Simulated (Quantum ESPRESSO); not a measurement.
# Grüneisen parameters and expansion of BeS (F-43m), part 4 of 8

Which modes of BeS drive its thermal expansion?

Experimental results on record:
- heat capacity C_P per formula unit 34.2 J/mol/K and bulk modulus 105 GPa near room temperature (given in “High-Throughput Prediction of Finite-Temperature Properties using the Quasi-Harmonic Approximation”, 2016, arXiv:1603.06924)

Quantum ESPRESSO 7.5; DFT LDA, scalar-relativistic, plane waves, PseudoDojo norm-conserving pseudopotentials.

So far. Step 3 (Finding the static equilibrium): After the last step pw.x solved the final cell once more on a basis chosen for it, which moves the energy without moving the atoms. Step 4 (Self-consistent run): On a basis chosen for the relaxed cell the pressure is -0.008 GPa, small enough for phonons.

The database entry behind the starting cell differs from later determinations by our own check (0.1 to 0.3 % short, probably kX units), so it need not match the best structure at ambient conditions.

## (5) Zone-centre response

In a polar crystal the Born charges and ε∞ give the long-range dipole term that a finite supercell misses. They are those of this k-mesh and were not tested on a denser one; where the gap is small they converge slowly, and the LO modes with them.

ph.in

```
phonons
 &inputph
    prefix='x',
    outdir='./tmp',
    fildyn='x.dyn',
    tr2_ph=1.0d-18,
    epsil=.true.,
 /
0.000000000 0.000000000 0.000000000
```

scf.in

```
 &control
    calculation='scf',
    prefix='x',
    outdir='./tmp',
    pseudo_dir='./pseudo',
    tprnfor=.true.,
    tstress=.true.,
 /
 &system
    ibrav=0,
    nat=2,
    ntyp=2,
    ecutwfc=88.0,
    occupations='fixed',
    nbnd=7,
 /
 &electrons
    conv_thr=1.0d-12,
    mixing_beta=0.7,
    electron_maxstep=100,
 /
ATOMIC_SPECIES
 Be      9.0122  Be.upf
 S      32.0600  S.upf
CELL_PARAMETERS angstrom
     0.000000000    2.397874963    2.397874963
     2.397874963    0.000000000    2.397874963
     2.397874963    2.397874963    0.000000000
ATOMIC_POSITIONS crystal
 Be     0.000000000   0.000000000   0.000000000
 S      0.250000000   0.250000000   0.250000000
K_POINTS automatic
 8 8 8 0 0 0
```

Started as:

```sh
> OMP_NUM_THREADS=1 mpirun -n 8 ph.x -nk 8 -in ph.in > ph.out
```

The program printed:

```text
[banner, memory and clock lines left out]
Program PHONON v.7.5

     ./tmp/x.save/

     IMPORTANT: XC functional enforced from input :
     Exchange-correlation= PW
                           (   1   4   0   0   0   0   0)
     Any further DFT definition will be discarded
     Please, verify this is what you really want

     G-vector sticks info

     Reading collected, re-writing distributed wavefunctions in ./tmp/

     Number and degeneracy of irreps per q-point
       N         xq(1)         xq(2)         xq(3)   N irreps
       1   0.000000000   0.000000000   0.000000000       2
        3   3

     Calculation of q =    0.0000000   0.0000000   0.0000000

     phonons

     bravais-lattice index     =            0
     lattice parameter (alat)  =       6.4083  a.u.
     unit-cell volume          =     186.0828 (a.u.)^3
     number of atoms/cell      =            2
     number of atomic types    =            2
     kinetic-energy cut-off    =      88.0000  Ry
     charge density cut-off    =     352.0000  Ry
     convergence threshold     =      1.0E-18
     beta                      =       0.7000
     number of iterations used =            4
     Exchange-correlation= PW
                           (   1   4   0   0   0   0   0)

     celldm(1)=    6.40826  celldm(2)=    0.00000  celldm(3)=    0.00000
     celldm(4)=    0.00000  celldm(5)=    0.00000  celldm(6)=    0.00000

     crystal axes: (cart. coord. in units of alat)
               a(1) = (  0.0000  0.7071  0.7071 )
               a(2) = (  0.7071  0.0000  0.7071 )
               a(3) = (  0.7071  0.7071  0.0000 )

     reciprocal axes: (cart. coord. in units 2 pi/alat)
               b(1) = ( -0.7071  0.7071  0.7071 )
               b(2) = (  0.7071 -0.7071  0.7071 )
               b(3) = (  0.7071  0.7071 -0.7071 )

     Atoms inside the unit cell:

     Cartesian axes

     site n.  atom      mass           positions (alat units)
        1  Be      9.0122   tau(    1) = (    0.00000    0.00000    0.00000  )
        2  S      32.0600   tau(    2) = (    0.35355    0.35355    0.35355  )

     Computing dynamical matrix for
                    q = (   0.0000000   0.0000000   0.0000000 )

     25 Sym.Ops. (with q -> -q+G )

     G cutoff =  366.1539  (  20827 G-vectors)     FFT grid: ( 40, 40, 40)
     number of k points=    29
                       cart. coord. in units 2pi/alat
        k(    1) = (   0.0000000   0.0000000   0.0000000), wk =   0.0039062
        k(    2) = (   0.0883883   0.0883883  -0.0883883), wk =   0.0312500
        k(    3) = (   0.1767767   0.1767767  -0.1767767), wk =   0.0312500
        k(    4) = (   0.2651650   0.2651650  -0.2651650), wk =   0.0312500
        k(    5) = (  -0.3535534  -0.3535534   0.3535534), wk =   0.0156250
        k(    6) = (   0.1767767   0.0000000   0.0000000), wk =   0.0234375
        k(    7) = (   0.2651650   0.0883883  -0.0883883), wk =   0.0937500
        k(    8) = (   0.3535534   0.1767767  -0.1767767), wk =   0.0937500
        k(    9) = (  -0.2651650  -0.4419417   0.4419417), wk =   0.0937500
        k(   10) = (  -0.1767767  -0.3535534   0.3535534), wk =   0.0937500
        k(   11) = (  -0.0883883  -0.2651650   0.2651650), wk =   0.0937500
        k(   12) = (   0.0000000  -0.1767767   0.1767767), wk =   0.0468750
        k(   13) = (   0.3535534   0.0000000   0.0000000), wk =   0.0234375
        k(   14) = (   0.4419417   0.0883883  -0.0883883), wk =   0.0937500
        k(   15) = (  -0.1767767  -0.5303301   0.5303301), wk =   0.0937500
        k(   16) = (  -0.0883883  -0.4419417   0.4419417), wk =   0.0937500
[...]
k(   22) = (   0.3535534   0.1767767   0.0000000), wk =   0.0937500
        k(   23) = (  -0.2651650  -0.4419417   0.6187184), wk =   0.1875000
        k(   24) = (  -0.1767767  -0.3535534   0.5303301), wk =   0.0937500
        k(   25) = (  -0.1767767  -0.5303301   0.7071068), wk =   0.0937500
        k(   26) = (  -0.0883883  -0.4419417   0.6187184), wk =   0.1875000
        k(   27) = (   0.0000000  -0.3535534   0.5303301), wk =   0.0937500
        k(   28) = (  -0.7071068   0.1767767  -0.0000000), wk =   0.0468750
        k(   29) = (  -0.7071068   0.3535534   0.0000000), wk =   0.0234375

     PseudoPot. # 1 for Be read from file:
     ./pseudo/Be.upf
     Pseudo is Norm-conserving, Zval =  4.0
     Using radial grid of 1358 points,  4 beta functions with:
                l(1) =   0
                l(2) =   0
                l(3) =   1
                l(4) =   1

     PseudoPot. # 2 for S  read from file:
     ./pseudo/S.upf
     Pseudo is Norm-conserving + core correction, Zval =  6.0
     Using radial grid of 1132 points,  6 beta functions with:
                l(1) =   0
                l(2) =   0
                l(3) =   1
                l(4) =   1
                l(5) =   2
                l(6) =   2

     Mode symmetry, T_d (-43m)  point group:

     Electric field:
     Dielectric constant
     Born effective charges as d Force / d E

     Atomic displacements:
     There are    2 irreducible representations

     Representation     1      3 modes -  To be done

     Representation     2      3 modes -  To be done

     Alpha used in Ewald sum =   2.8000

     Electric Fields Calculation

      thresh= 1.000E-02 alpha_mix =  0.700 |ddv_scf|^2 =  1.848E-07

      thresh= 4.298E-05 alpha_mix =  0.700 |ddv_scf|^2 =  1.497E-08

      thresh= 1.224E-05 alpha_mix =  0.700 |ddv_scf|^2 =  7.113E-11

      thresh= 8.434E-07 alpha_mix =  0.700 |ddv_scf|^2 =  3.488E-13

      thresh= 5.906E-08 alpha_mix =  0.700 |ddv_scf|^2 =  1.483E-15

      thresh= 3.851E-09 alpha_mix =  0.700 |ddv_scf|^2 =  1.371E-17

      thresh= 3.703E-10 alpha_mix =  0.700 |ddv_scf|^2 =  1.951E-20

     End of electric fields calculation

          Dielectric constant in cartesian axis

          (       5.467148056      -0.000000000      -0.000000000 )
          (      -0.000000000       5.467148056       0.000000000 )
          (      -0.000000000       0.000000000       5.467148056 )

          Effective charges (d Force / dE) in cartesian axis without acoustic sum rule applied (asr)

           atom    1  Be    Mean Z*:        1.53988
      Ex  (        1.53988        0.00000       -0.00000 )
      Ey  (        0.00000        1.53988        0.00000 )
      Ez  (        0.00000        0.00000        1.53988 )
           atom    2  S     Mean Z*:       -1.54892
      Ex  (       -1.54892        0.00000       -0.00000 )
      Ey  (        0.00000       -1.54892       -0.00000 )
      Ez  (       -0.00000       -0.00000       -1.54892 )

          Effective charges Sum: Mean:       -0.00905
             -0.00905        0.00000       -0.00000
              0.00000       -0.00905        0.00000
             -0.00000       -0.00000       -0.00905

          Effective charges (d Force / dE) in cartesian axis with asr applied:
           atom    1  Be    Mean Z*:        1.54440
      E*x (        1.54440        0.00000        0.00000 )
      E*y (        0.00000        1.54440        0.00000 )
      E*z (        0.00000        0.00000        1.54440 )
           atom    2  S     Mean Z*:       -1.54440
      E*x (       -1.54440       -0.00000       -0.00000 )
      E*y (       -0.00000       -1.54440       -0.00000 )
      E*z (       -0.00000       -0.00000       -1.54440 )

     Representation #   1 modes #   1   2   3

     Self-consistent Calculation

      thresh= 1.000E-02 alpha_mix =  0.700 |ddv_scf|^2 =  1.311E-07

      thresh= 3.620E-05 alpha_mix =  0.700 |ddv_scf|^2 =  8.726E-09

      thresh= 9.341E-06 alpha_mix =  0.700 |ddv_scf|^2 =  1.780E-10

      thresh= 1.334E-06 alpha_mix =  0.700 |ddv_scf|^2 =  3.094E-13

      thresh= 5.562E-08 alpha_mix =  0.700 |ddv_scf|^2 =  7.663E-15

      thresh= 8.754E-09 alpha_mix =  0.700 |ddv_scf|^2 =  1.997E-17

      thresh= 4.468E-10 alpha_mix =  0.700 |ddv_scf|^2 =  5.135E-19

     End of self-consistent calculation

     Convergence has been achieved

     Representation #   2 modes #   4   5   6

     Self-consistent Calculation

      thresh= 1.000E-02 alpha_mix =  0.700 |ddv_scf|^2 =  2.239E-07

      thresh= 4.732E-05 alpha_mix =  0.700 |ddv_scf|^2 =  3.373E-09

      thresh= 5.808E-06 alpha_mix =  0.700 |ddv_scf|^2 =  1.799E-10

      thresh= 1.341E-06 alpha_mix =  0.700 |ddv_scf|^2 =  9.300E-12

      thresh= 3.050E-07 alpha_mix =  0.700 |ddv_scf|^2 =  5.779E-14

      thresh= 2.404E-08 alpha_mix =  0.700 |ddv_scf|^2 =  3.586E-16

      thresh= 1.894E-09 alpha_mix =  0.700 |ddv_scf|^2 =  1.570E-17

      thresh= 3.963E-10 alpha_mix =  0.700 |ddv_scf|^2 =  8.694E-20

     End of self-consistent calculation

     Convergence has been achieved

     Number of q in the star =    1
     List of q in the star:
          1   0.000000000   0.000000000   0.000000000

          Dielectric constant in cartesian axis

          (       5.467148056      -0.000000000      -0.000000000 )
          (      -0.000000000       5.467148056       0.000000000 )
          (      -0.000000000       0.000000000       5.467148056 )

          Effective charges (d Force / dE) in cartesian axis without acoustic sum rule applied (asr)

           atom    1  Be    Mean Z*:        1.53988
      Ex  (        1.53988        0.00000       -0.00000 )
      Ey  (        0.00000        1.53988        0.00000 )
      Ez  (        0.00000        0.00000        1.53988 )
           atom    2  S     Mean Z*:       -1.54892
      Ex  (       -1.54892        0.00000       -0.00000 )
      Ey  (        0.00000       -1.54892       -0.00000 )
      Ez  (       -0.00000       -0.00000       -1.54892 )

          Effective charges Sum: Mean:       -0.00905
             -0.00905        0.00000       -0.00000
              0.00000       -0.00905        0.00000
             -0.00000       -0.00000       -0.00905

          Effective charges (d Force / dE) in cartesian axis with asr applied:
           atom    1  Be    Mean Z*:        1.54440
      E*x (        1.54440        0.00000        0.00000 )
      E*y (        0.00000        1.54440        0.00000 )
      E*z (        0.00000        0.00000        1.54440 )
           atom    2  S     Mean Z*:       -1.54440
      E*x (       -1.54440       -0.00000       -0.00000 )
      E*y (       -0.00000       -1.54440       -0.00000 )
      E*z (       -0.00000       -0.00000       -1.54440 )

     Diagonalizing the dynamical matrix

     q = (    0.000000000   0.000000000   0.000000000 )

 **************************************************************************
     freq (    1) =       0.076263 [THz] =       2.543859 [cm-1]
     freq (    2) =       0.076263 [THz] =       2.543859 [cm-1]
     freq (    3) =       0.076263 [THz] =       2.543859 [cm-1]
     freq (    4) =      17.795893 [THz] =     593.607085 [cm-1]
     freq (    5) =      17.795893 [THz] =     593.607085 [cm-1]
     freq (    6) =      17.795893 [THz] =     593.607085 [cm-1]
 **************************************************************************

     Mode symmetry, T_d (-43m)  point group:

     freq (   1-   3) =          2.5  [cm-1]   --> T_2  G_15 P_4   I+R
     freq (   4-   6) =        593.6  [cm-1]   --> T_2  G_15 P_4   I+R
```

Run time: 29 s. Hardware: 8 MPI ranks of Arm Neoverse V1, shared host.

This step gave:

```
Γ frequencies : 2.54, 2.54, 2.54, 593.6, 593.6, 593.6 cm⁻¹ (negative: imaginary)
Γ symmetry    : T_2 G_15 P_4 I+R, T_2 G_15 P_4 I+R, T_2 G_15 P_4 I+R, T_2 G_15 P_4 I+R, T_2 G_15 P_4 I+R, T_2 G_15 P_4 I+R
```

ε∞:

```
5.47 0.00 0.00
0.00 5.47 0.00
0.00 0.00 5.47
```

Born charge (rows field, columns displacement), before the sum rule (e), principal values of the symmetric part by kind of site:

```tsv
atom	atoms with these values	low	middle	high	mean
Be1	1	1.54	1.54	1.54	1.54
S2	1	-1.55	-1.55	-1.55	-1.55
```

In full for S2:

```
-1.55  0.00  0.00
 0.00 -1.55  0.00
 0.00  0.00 -1.55
```

The Born charges sum to zero within 0.0090 e; the rest is removed before use. Acoustic frequencies in this log differ from zero by the error of the sum rule, which ph.x does not impose.

(Part 4 of 8 ends here.)

[Logs are printed without paths, hosts, clocks, repeated set-up lines and the standing remarks that a program may print on its own settings, such as how far it seeks lower states.]

[Hosts, paths, dates, database ids (printed as entryN), source tags and the programs' standing remarks are cut or masked in the printed files.]

[A step with changed settings may run another functional than the one named; its input shows which.]

[Of the runs on displaced cells, only some may be shown.]
